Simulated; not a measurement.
# Calculated records

```
Li (Im-3m): phonon-mediated transition temperature
1.0
    -1.71714    1.71714    1.71714
     1.71714   -1.71714    1.71714
     1.71714    1.71714   -1.71714
Li
1
Direct
  0.00000 0.00000 0.00000
# method: DFT PBE, scalar-relativistic, plane waves, PAW
# program: unnamed code
# settings of one run: cutoff 420 eV, 24×24×24 k-mesh, Methfessel-Paxton occupations, smearing width 0.2 eV, 40×40×40 scattering mesh, 6×6×6 q-mesh
# cost: 5 runs, 15 min in all on 4 threads of Arm Neoverse V2, shared host (the runs of this entry)
# notes: In doubt: the program doubts the meshes or the phonons of the coupling sums (in some of the runs), which bears on λ, Tc and transport values. The program’s warnings: eigensolver not converged. Rows over the melting point describe no crystal. By the run’s own test λ is not converged in the fine mesh: it moves by 1 % between the two finest, and by up to 13 % in the other runs. The run’s transport test calls it not converged in the mesh. μ* is a typed number, phonons are harmonic, and spin fluctuations are left out; at μ* = 0.13 McMillan’s formula turns 1 % in λ into about 5.8 % in Tc.
# meshes: q 6×6×6, k 24×24×24, scattering 40×40×40
# coupling constant λ: 0.462
# log mean phonon energy ħω_log: 15.2 meV
# Allen–Dynes Tc at μ* = 0.1: 1.57 K
# Allen–Dynes Tc at μ* = 0.13: 0.863 K
# anisotropic Eliashberg Tc at μ* = 0.1: 1.67 K
# anisotropic Eliashberg Tc at μ* = 0.13: 1.01 K
```

[Logs are printed without paths, hosts, clocks, repeated set-up lines and the standing remarks that a program may print on its own settings, such as how far it seeks lower states.]

[Hosts, paths, dates, database ids (printed as entryN), source tags and the programs' standing remarks are cut or masked in the printed files.]
